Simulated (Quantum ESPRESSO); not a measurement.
# MgO (Periclase): what a setting does to the phonons, part 3 of 8

Which settings are enough for the phonons of MgO (Periclase)?

Quantum ESPRESSO 7.5; DFT LDA, scalar-relativistic, plane waves, PseudoDojo norm-conserving pseudopotentials.

So far. Step 6 (Zone-centre analysis): The rule moves no optical mode by more than 0.1 cm⁻¹. Step 7 (The LO-TO splitting (1 0 0)): The field moves one mode, from 409 to 718 cm⁻¹; the others stay. The relaxed cell has a = 4.160 Å (conventional setting).

The database entry behind the starting cell differs from later determinations by our own check (about 0.1 % long), so it need not match the best structure at ambient conditions.

## (11) Linear response at Γ, cutoff 42 Ry

It starts from a fresh copy of the ground state of step 10.

The input, ph.in:

```
phonons
&inputph
   prefix = 'x'
   outdir = './tmp'
   fildyn = 's.dyn'
   tr2_ph = 1.0d-18
   epsil = .true.
/
0.000000000000 0.000000000000 0.000000000000
```

Started as:

```bash
OMP_NUM_THREADS=1 mpirun -n 4 ph.x -nk 4 -in ph.in > ph.out
```

The log of the run:

```text
[banners, grids, parts of the stress and lines that vanish by symmetry left out]
[banner, memory and clock lines left out]
Program PHONON v.7.5

[...]
Exchange-correlation= PW
                           (   1   4   0   0   0   0   0)
[...]
kinetic-energy cut-off    =      42.0000  Ry
     charge density cut-off    =     168.0000  Ry
     convergence threshold     =      1.0E-18
[...]
Exchange-correlation= PW
                           (   1   4   0   0   0   0   0)
[...]
q = (   0.0000000   0.0000000   0.0000000 )
     49 Sym.Ops. (with q -> -q+G )
     G cutoff =  131.5049  (   4477 G-vectors)     FFT grid: ( 24, 24, 24)
     number of k points=    72
[...]
Mode symmetry, O_h (m-3m)  point group:
[...]
Dielectric constant
[...]
End of electric fields calculation
          Dielectric constant in cartesian axis
          (       3.278614959      -0.000000000      -0.000000000 )
[...]
Ey  (       -0.00000        2.14233        0.00000 )
      Ez  (       -0.00000       -0.00000        2.14233 )
           atom    2  O     Mean Z*:       -1.97245
      Ex  (       -1.97245        0.00000       -0.00000 )
      Ey  (        0.00000       -1.97245        0.00000 )
      Ez  (       -0.00000        0.00000       -1.97245 )
          Effective charges Sum: Mean:        0.16988
[...]
Effective charges (d Force / dE) in cartesian axis with asr applied:
           atom    1  Mg    Mean Z*:        2.05739
[...]
atom    2  O     Mean Z*:       -2.05739
[...]
q = (    0.000000000   0.000000000   0.000000000 )
[...]
freq (    1) =       0.378394 [THz] =      12.621865 [cm-1]
     freq (    2) =       0.378394 [THz] =      12.621865 [cm-1]
     freq (    3) =       0.378394 [THz] =      12.621865 [cm-1]
     freq (    4) =       7.446829 [THz] =     248.399479 [cm-1]
     freq (    5) =       7.446829 [THz] =     248.399479 [cm-1]
     freq (    6) =       7.446829 [THz] =     248.399479 [cm-1]
[...]
Mode symmetry, O_h (m-3m)  point group:
     freq (   1-   3) =         12.6  [cm-1]   --> T_1u G_15  G_4- I
     freq (   4-   6) =        248.4  [cm-1]   --> T_1u G_15  G_4- I
```

Run time: 54 s. Hardware: 4 MPI ranks of Arm Neoverse N1, shared host.

## (12) Self-consistent run for the response, cutoff 55 Ry

The input, scf.in:

```
&control
   calculation = 'scf'
   prefix = 'x'
   outdir = './tmp'
   pseudo_dir = './pseudo'
   tprnfor = .true.
   tstress = .true.
/
&system
   ibrav = 0
   nat = 2
   ntyp = 2
   ecutwfc = 55.0
   occupations = 'fixed'
   nbnd = 10
/
&electrons
   conv_thr = 1.0d-12
   mixing_beta = 0.7
   electron_maxstep = 100
/
ATOMIC_SPECIES
 Mg     24.3050  Mg.upf
 O      15.9990  O.upf
CELL_PARAMETERS angstrom
    -2.080091125    0.000000000    2.080091125
     0.000000000    2.080091125    2.080091125
    -2.080091125    2.080091125    0.000000000
ATOMIC_POSITIONS crystal
 Mg     0.000000000   0.000000000   0.000000000
 O      0.500000000   0.500000000   0.500000000
K_POINTS automatic
 12 12 12 0 0 0
```

Started as:

```bash
OMP_NUM_THREADS=1 mpirun -n 4 pw.x -nk 4 -in scf.in > scf.out
```

The log of the run:

```text
[banners, grids, parts of the stress and lines that vanish by symmetry left out]
[banner, memory and clock lines left out]
Program PWSCF v.7.5

[...]
kinetic-energy cutoff     =      55.0000  Ry
     charge density cutoff     =     220.0000  Ry
     scf convergence threshold =      1.0E-12
[...]
Exchange-correlation= SLA  PW   NOGX NOGC
                           (   1   4   0   0   0   0   0)
[...]
48 Sym. Ops., with inversion, found
[...]
number of k points=    72
[...]
End of self-consistent calculation
[...]
highest occupied, lowest unoccupied level (ev):     8.1664   13.1748
!    total energy              =    -151.70791510 Ry
[...]
convergence has been achieved in  10 iterations
[...]
atom    1 type  1   force =    -0.00000000   -0.00000000    0.00000000
     atom    2 type  2   force =     0.00000000    0.00000000   -0.00000000
     Total force =     0.000000     Total SCF correction =     0.000000
[...]
total   stress  (Ry/bohr**3)                   (kbar)     P=    -1045.57
[...]
XML data file, charge density, pseudopotentials, collected wavefunctions
```

Run time: 5.7 s. Hardware: 4 MPI ranks.

## (13) Linear response at Γ, cutoff 55 Ry

It starts from a fresh copy of the ground state of step 12.

ph.in is that of step 11.

Started as:

```bash
OMP_NUM_THREADS=1 mpirun -n 4 ph.x -nk 4 -in ph.in > ph.out
```

The log of the run:

```text
[banners, grids, parts of the stress and lines that vanish by symmetry left out]
[banner, memory and clock lines left out]
Program PHONON v.7.5

[...]
Exchange-correlation= PW
                           (   1   4   0   0   0   0   0)
[...]
kinetic-energy cut-off    =      55.0000  Ry
     charge density cut-off    =     220.0000  Ry
     convergence threshold     =      1.0E-18
[...]
Exchange-correlation= PW
                           (   1   4   0   0   0   0   0)
[...]
q = (   0.0000000   0.0000000   0.0000000 )
     49 Sym.Ops. (with q -> -q+G )
     G cutoff =  172.2088  (   6735 G-vectors)     FFT grid: ( 27, 27, 27)
     number of k points=    72
[...]
Mode symmetry, O_h (m-3m)  point group:
[...]
Dielectric constant
[...]
End of electric fields calculation
          Dielectric constant in cartesian axis
          (       3.176255473       0.000000000       0.000000000 )
[...]
Ey  (        0.00000        2.00723       -0.00000 )
      Ez  (        0.00000       -0.00000        2.00723 )
           atom    2  O     Mean Z*:       -1.97120
      Ex  (       -1.97120        0.00000        0.00000 )
      Ey  (        0.00000       -1.97120       -0.00000 )
      Ez  (        0.00000       -0.00000       -1.97120 )
          Effective charges Sum: Mean:        0.03603
[...]
Effective charges (d Force / dE) in cartesian axis with asr applied:
           atom    1  Mg    Mean Z*:        1.98921
[...]
atom    2  O     Mean Z*:       -1.98921
[...]
q = (    0.000000000   0.000000000   0.000000000 )
[...]
freq (    1) =       0.508676 [THz] =      16.967595 [cm-1]
     freq (    2) =       0.508676 [THz] =      16.967595 [cm-1]
     freq (    3) =       0.508676 [THz] =      16.967595 [cm-1]
     freq (    4) =      13.603763 [THz] =     453.772675 [cm-1]
     freq (    5) =      13.603763 [THz] =     453.772675 [cm-1]
     freq (    6) =      13.603763 [THz] =     453.772675 [cm-1]
[...]
Mode symmetry, O_h (m-3m)  point group:
     freq (   1-   3) =         17.0  [cm-1]   --> T_1u G_15  G_4- I
     freq (   4-   6) =        453.8  [cm-1]   --> T_1u G_15  G_4- I
```

The job ended after 1.7 min (4 MPI ranks; 6.7 min of CPU time).

## (14) Self-consistent run for the response, cutoff 67 Ry

Changes to scf.in since step 12:

```diff
@@ -12,3 +12,3 @@
    ntyp = 2
-   ecutwfc = 55.0
+   ecutwfc = 67.0
    occupations = 'fixed'
```

Started as:

```bash
OMP_NUM_THREADS=1 mpirun -n 4 pw.x -nk 4 -in scf.in > scf.out
```

The log of the run:

```text
[banners, grids, parts of the stress and lines that vanish by symmetry left out]
[banner, memory and clock lines left out]
Program PWSCF v.7.5

[...]
kinetic-energy cutoff     =      67.0000  Ry
     charge density cutoff     =     268.0000  Ry
     scf convergence threshold =      1.0E-12
[...]
Exchange-correlation= SLA  PW   NOGX NOGC
                           (   1   4   0   0   0   0   0)
[...]
48 Sym. Ops., with inversion, found
[...]
number of k points=    72
[...]
End of self-consistent calculation
[...]
highest occupied, lowest unoccupied level (ev):     8.1586   13.2142
!    total energy              =    -151.82521984 Ry
[...]
convergence has been achieved in  12 iterations
[...]
atom    1 type  1   force =     0.00000000    0.00000000    0.00000000
     atom    2 type  2   force =     0.00000000    0.00000000   -0.00000000
     Total force =     0.000000     Total SCF correction =     0.000000
[...]
total   stress  (Ry/bohr**3)                   (kbar)     P=     -134.26
[...]
XML data file, charge density, pseudopotentials, collected wavefunctions
```

The job ended after 8.1 s (4 MPI ranks; 32 s of CPU time).

## (15) Linear response at Γ, cutoff 67 Ry

It starts from a fresh copy of the ground state of step 14.

ph.in is that of step 13.

Started as:

```bash
OMP_NUM_THREADS=1 mpirun -n 4 ph.x -nk 4 -in ph.in > ph.out
```

The log of the run:

```text
[banners, grids, parts of the stress and lines that vanish by symmetry left out]
[banner, memory and clock lines left out]
Program PHONON v.7.5

[...]
Exchange-correlation= PW
                           (   1   4   0   0   0   0   0)
[...]
kinetic-energy cut-off    =      67.0000  Ry
     charge density cut-off    =     268.0000  Ry
     convergence threshold     =      1.0E-18
[...]
Exchange-correlation= PW
                           (   1   4   0   0   0   0   0)
[...]
q = (   0.0000000   0.0000000   0.0000000 )
     49 Sym.Ops. (with q -> -q+G )
     G cutoff =  209.7817  (   9089 G-vectors)     FFT grid: ( 30, 30, 30)
     number of k points=    72
[...]
Mode symmetry, O_h (m-3m)  point group:
[...]
Dielectric constant
[...]
End of electric fields calculation
          Dielectric constant in cartesian axis
          (       3.172348822      -0.000000000      -0.000000000 )
[...]
Ey  (       -0.00000        1.97580       -0.00000 )
      Ez  (        0.00000       -0.00000        1.97580 )
           atom    2  O     Mean Z*:       -1.97238
      Ex  (       -1.97238       -0.00000       -0.00000 )
      Ey  (       -0.00000       -1.97238       -0.00000 )
      Ez  (       -0.00000       -0.00000       -1.97238 )
          Effective charges Sum: Mean:        0.00342
[...]
Effective charges (d Force / dE) in cartesian axis with asr applied:
           atom    1  Mg    Mean Z*:        1.97409
[...]
atom    2  O     Mean Z*:       -1.97409
[...]
q = (    0.000000000   0.000000000   0.000000000 )
[...]
freq (    1) =       0.306404 [THz] =      10.220533 [cm-1]
     freq (    2) =       0.306404 [THz] =      10.220533 [cm-1]
     freq (    3) =       0.306404 [THz] =      10.220533 [cm-1]
     freq (    4) =      12.043987 [THz] =     401.744161 [cm-1]
     freq (    5) =      12.043987 [THz] =     401.744161 [cm-1]
     freq (    6) =      12.043987 [THz] =     401.744161 [cm-1]
[...]
Mode symmetry, O_h (m-3m)  point group:
     freq (   1-   3) =         10.2  [cm-1]   --> T_1u G_15  G_4- I
     freq (   4-   6) =        401.7  [cm-1]   --> T_1u G_15  G_4- I
```

It took 2.1 min on 4 MPI ranks; 8.4 min of CPU time.

The highest optical mode without the LO-TO term lies at 401.7 cm⁻¹, -52.0 from the run before.

## (16) Linear response at Γ, cutoff 84 Ry

It starts from a fresh copy of the ground state of step 4.

ph.in is that of step 15.

The log of the run:

```text
[banners, grids, parts of the stress and lines that vanish by symmetry left out]
[banner, memory and clock lines left out]
Program PHONON v.7.5

[...]
Exchange-correlation= PW
                           (   1   4   0   0   0   0   0)
[...]
kinetic-energy cut-off    =      84.0000  Ry
     charge density cut-off    =     336.0000  Ry
     convergence threshold     =      1.0E-18
[...]
Exchange-correlation= PW
                           (   1   4   0   0   0   0   0)
[...]
q = (   0.0000000   0.0000000   0.0000000 )
     49 Sym.Ops. (with q -> -q+G )
     G cutoff =  263.0098  (  12627 G-vectors)     FFT grid: ( 36, 36, 36)
     number of k points=    72
[...]
Mode symmetry, O_h (m-3m)  point group:
[...]
Dielectric constant
[...]
End of electric fields calculation
          Dielectric constant in cartesian axis
          (       3.171221943       0.000000000       0.000000000 )
[...]
Ey  (        0.00000        1.97182       -0.00000 )
      Ez  (       -0.00000       -0.00000        1.97182 )
           atom    2  O     Mean Z*:       -1.97155
      Ex  (       -1.97155        0.00000       -0.00000 )
      Ey  (       -0.00000       -1.97155       -0.00000 )
      Ez  (       -0.00000        0.00000       -1.97155 )
          Effective charges Sum: Mean:        0.00027
[...]
Effective charges (d Force / dE) in cartesian axis with asr applied:
           atom    1  Mg    Mean Z*:        1.97168
[...]
atom    2  O     Mean Z*:       -1.97168
[...]
q = (    0.000000000   0.000000000   0.000000000 )
[...]
freq (    1) =       0.104050 [THz] =       3.470729 [cm-1]
     freq (    2) =       0.104050 [THz] =       3.470729 [cm-1]
     freq (    3) =       0.104050 [THz] =       3.470729 [cm-1]
     freq (    4) =      12.269586 [THz] =     409.269332 [cm-1]
     freq (    5) =      12.269586 [THz] =     409.269332 [cm-1]
     freq (    6) =      12.269586 [THz] =     409.269332 [cm-1]
[...]
Mode symmetry, O_h (m-3m)  point group:
     freq (   1-   3) =          3.5  [cm-1]   --> T_1u G_15  G_4- I
     freq (   4-   6) =        409.3  [cm-1]   --> T_1u G_15  G_4- I
```

The job ended after 4.1 min (4 MPI ranks).

The highest optical mode without the LO-TO term lies at 409.3 cm⁻¹, +7.5 from the run before.

## (17) Self-consistent run for the response, cutoff 105 Ry

Changes to scf.in since step 14:

```diff
@@ -12,3 +12,3 @@
    ntyp = 2
-   ecutwfc = 67.0
+   ecutwfc = 105.0
    occupations = 'fixed'
```

Started as:

```bash
OMP_NUM_THREADS=1 mpirun -n 4 pw.x -nk 4 -in scf.in > scf.out
```

The log of the run:

```text
[banners, grids, parts of the stress and lines that vanish by symmetry left out]
[banner, memory and clock lines left out]
Program PWSCF v.7.5

[...]
kinetic-energy cutoff     =     105.0000  Ry
     charge density cutoff     =     420.0000  Ry
     scf convergence threshold =      1.0E-12
[...]
Exchange-correlation= SLA  PW   NOGX NOGC
                           (   1   4   0   0   0   0   0)
[...]
48 Sym. Ops., with inversion, found
[...]
number of k points=    72
[...]
End of self-consistent calculation
[...]
highest occupied, lowest unoccupied level (ev):     8.1571   13.2199
!    total energy              =    -151.83524240 Ry
[...]
convergence has been achieved in  13 iterations
[...]
atom    1 type  1   force =     0.00000000    0.00000000    0.00000000
     atom    2 type  2   force =     0.00000000    0.00000000    0.00000000
     Total force =     0.000000     Total SCF correction =     0.000000
[...]
total   stress  (Ry/bohr**3)                   (kbar)     P=        0.19
[...]
XML data file, charge density, pseudopotentials, collected wavefunctions
```

Wall time 19 s (4 MPI ranks).

## (18) Linear response at Γ, cutoff 105 Ry

It starts from a fresh copy of the ground state of step 17.

ph.in is that of step 16.

Started as:

```bash
OMP_NUM_THREADS=1 mpirun -n 4 ph.x -nk 4 -in ph.in > ph.out
```

The log of the run:

```text
[banners, grids, parts of the stress and lines that vanish by symmetry left out]
[banner, memory and clock lines left out]
Program PHONON v.7.5

[...]
Exchange-correlation= PW
                           (   1   4   0   0   0   0   0)
[...]
kinetic-energy cut-off    =     105.0000  Ry
     charge density cut-off    =     420.0000  Ry
     convergence threshold     =      1.0E-18
[...]
Exchange-correlation= PW
                           (   1   4   0   0   0   0   0)
[...]
q = (   0.0000000   0.0000000   0.0000000 )
     49 Sym.Ops. (with q -> -q+G )
     G cutoff =  328.7623  (  17573 G-vectors)     FFT grid: ( 40, 40, 40)
     number of k points=    72
[...]
Mode symmetry, O_h (m-3m)  point group:
[...]
Dielectric constant
[...]
End of electric fields calculation
          Dielectric constant in cartesian axis
          (       3.171237537      -0.000000000       0.000000000 )
[...]
Ey  (        0.00000        1.97178        0.00000 )
      Ez  (       -0.00000        0.00000        1.97178 )
           atom    2  O     Mean Z*:       -1.97151
      Ex  (       -1.97151       -0.00000       -0.00000 )
      Ey  (       -0.00000       -1.97151        0.00000 )
      Ez  (       -0.00000        0.00000       -1.97151 )
          Effective charges Sum: Mean:        0.00027
[...]
Effective charges (d Force / dE) in cartesian axis with asr applied:
           atom    1  Mg    Mean Z*:        1.97164
[...]
atom    2  O     Mean Z*:       -1.97164
[...]
q = (    0.000000000   0.000000000   0.000000000 )
[...]
freq (    1) =       0.046712 [THz] =       1.558161 [cm-1]
     freq (    2) =       0.046712 [THz] =       1.558161 [cm-1]
     freq (    3) =       0.046712 [THz] =       1.558161 [cm-1]
     freq (    4) =      12.266905 [THz] =     409.179917 [cm-1]
     freq (    5) =      12.266905 [THz] =     409.179917 [cm-1]
     freq (    6) =      12.266905 [THz] =     409.179917 [cm-1]
[...]
Mode symmetry, O_h (m-3m)  point group:
     freq (   1-   3) =          1.6  [cm-1]   --> T_1u G_15  G_4- I
     freq (   4-   6) =        409.2  [cm-1]   --> T_1u G_15  G_4- I
```

Elapsed: 4.8 min, on 4 MPI ranks; 19 min of CPU time.

The highest optical mode without the LO-TO term lies at 409.2 cm⁻¹, -0.1 from the run before.

## (19) The series together: ecutwfc

No sum rule. Series, by row:

| ecutwfc (Ry) | mode 1 (cm⁻¹) | mode 2 (cm⁻¹) | mode 3 (cm⁻¹) | mode 4 (cm⁻¹) | mode 5 (cm⁻¹) | mode 6 (cm⁻¹) | mean ε∞ | pressure (GPa) | CPU time (s) |
| --- | --- | --- | --- | --- | --- | --- | --- | --- | --- |
| 29 | 41.08 | 41.08 | 41.08 | 691.9 | 691.9 | 691.9 | 3.559 | -1270 | 84.9 |
| 42 | 12.62 | 12.62 | 12.62 | 248.4 | 248.4 | 248.4 | 3.279 | -486 | 226 |
| 55 | 16.97 | 16.97 | 16.97 | 453.8 | 453.8 | 453.8 | 3.176 | -104.6 | 426.4 |
| 67 | 10.22 | 10.22 | 10.22 | 401.7 | 401.7 | 401.7 | 3.172 | -13.43 | 536.1 |
| 84 | 3.47 | 3.47 | 3.47 | 409.3 | 409.3 | 409.3 | 3.171 | -0.05 | 1048 |
| 105 | 1.56 | 1.56 | 1.56 | 409.2 | 409.2 | 409.2 | 3.171 | 0.02 | 1222 |

Shifts of the modes along the series. The frequency less that of the tightest run, optical mode 1 by ecutwfc:

| ecutwfc (Ry) | frequency less that of the tightest run, optical mode 1 (cm⁻¹) |
| --- | --- |
| 29.0 | 283 |
| 42.0 | -161 |
| 55.0 | 44.6 |
| 67.0 | -7.44 |
| 84.0 | 0.09 |
| 105.0 | 0 |

The loosest runs are far off; in its optical modes the run next to the reference lies 0.09 cm⁻¹ from it.

## (20) Self-consistent run for the response, k mesh 2×2×2

Changes to scf.in since step 17:

```diff
@@ -12,3 +12,3 @@
    ntyp = 2
-   ecutwfc = 105.0
+   ecutwfc = 84.0
    occupations = 'fixed'
@@ -32,2 +32,2 @@
 K_POINTS automatic
- 12 12 12 0 0 0
+ 2 2 2 0 0 0
```

Started as:

```bash
OMP_NUM_THREADS=1 mpirun -n 4 pw.x -nk 2 -in scf.in > scf.out
```

The log of the run:

```text
[banners, grids, parts of the stress and lines that vanish by symmetry left out]
[banner, memory and clock lines left out]
Program PWSCF v.7.5

[...]
kinetic-energy cutoff     =      84.0000  Ry
     charge density cutoff     =     336.0000  Ry
     scf convergence threshold =      1.0E-12
[...]
Exchange-correlation= SLA  PW   NOGX NOGC
                           (   1   4   0   0   0   0   0)
[...]
48 Sym. Ops., with inversion, found
[...]
number of k points=     3
[...]
End of self-consistent calculation
[...]
highest occupied, lowest unoccupied level (ev):     8.6475   13.4091
!    total energy              =    -151.76823877 Ry
[...]
convergence has been achieved in  11 iterations
[...]
atom    1 type  1   force =    -0.00000000    0.00000000    0.00000000
     atom    2 type  2   force =     0.00000000    0.00000000    0.00000000
     Total force =     0.000000     Total SCF correction =     0.000000
[...]
total   stress  (Ry/bohr**3)                   (kbar)     P=       48.58
[...]
XML data file, charge density, pseudopotentials, collected wavefunctions
```

Run time: 1.6 s. Hardware: 4 MPI ranks; 5.8 s of CPU time.

[end of part 3 of 8]

[Host names and launcher messages were left out of these logs when they were recorded.]

[Logs are printed without paths, hosts, clocks, repeated set-up lines and the standing remarks that a program may print on its own settings, such as how far it seeks lower states.]

[Hosts, paths, dates, database ids (printed as entryN), source tags and the programs' standing remarks are cut or masked in the printed files.]
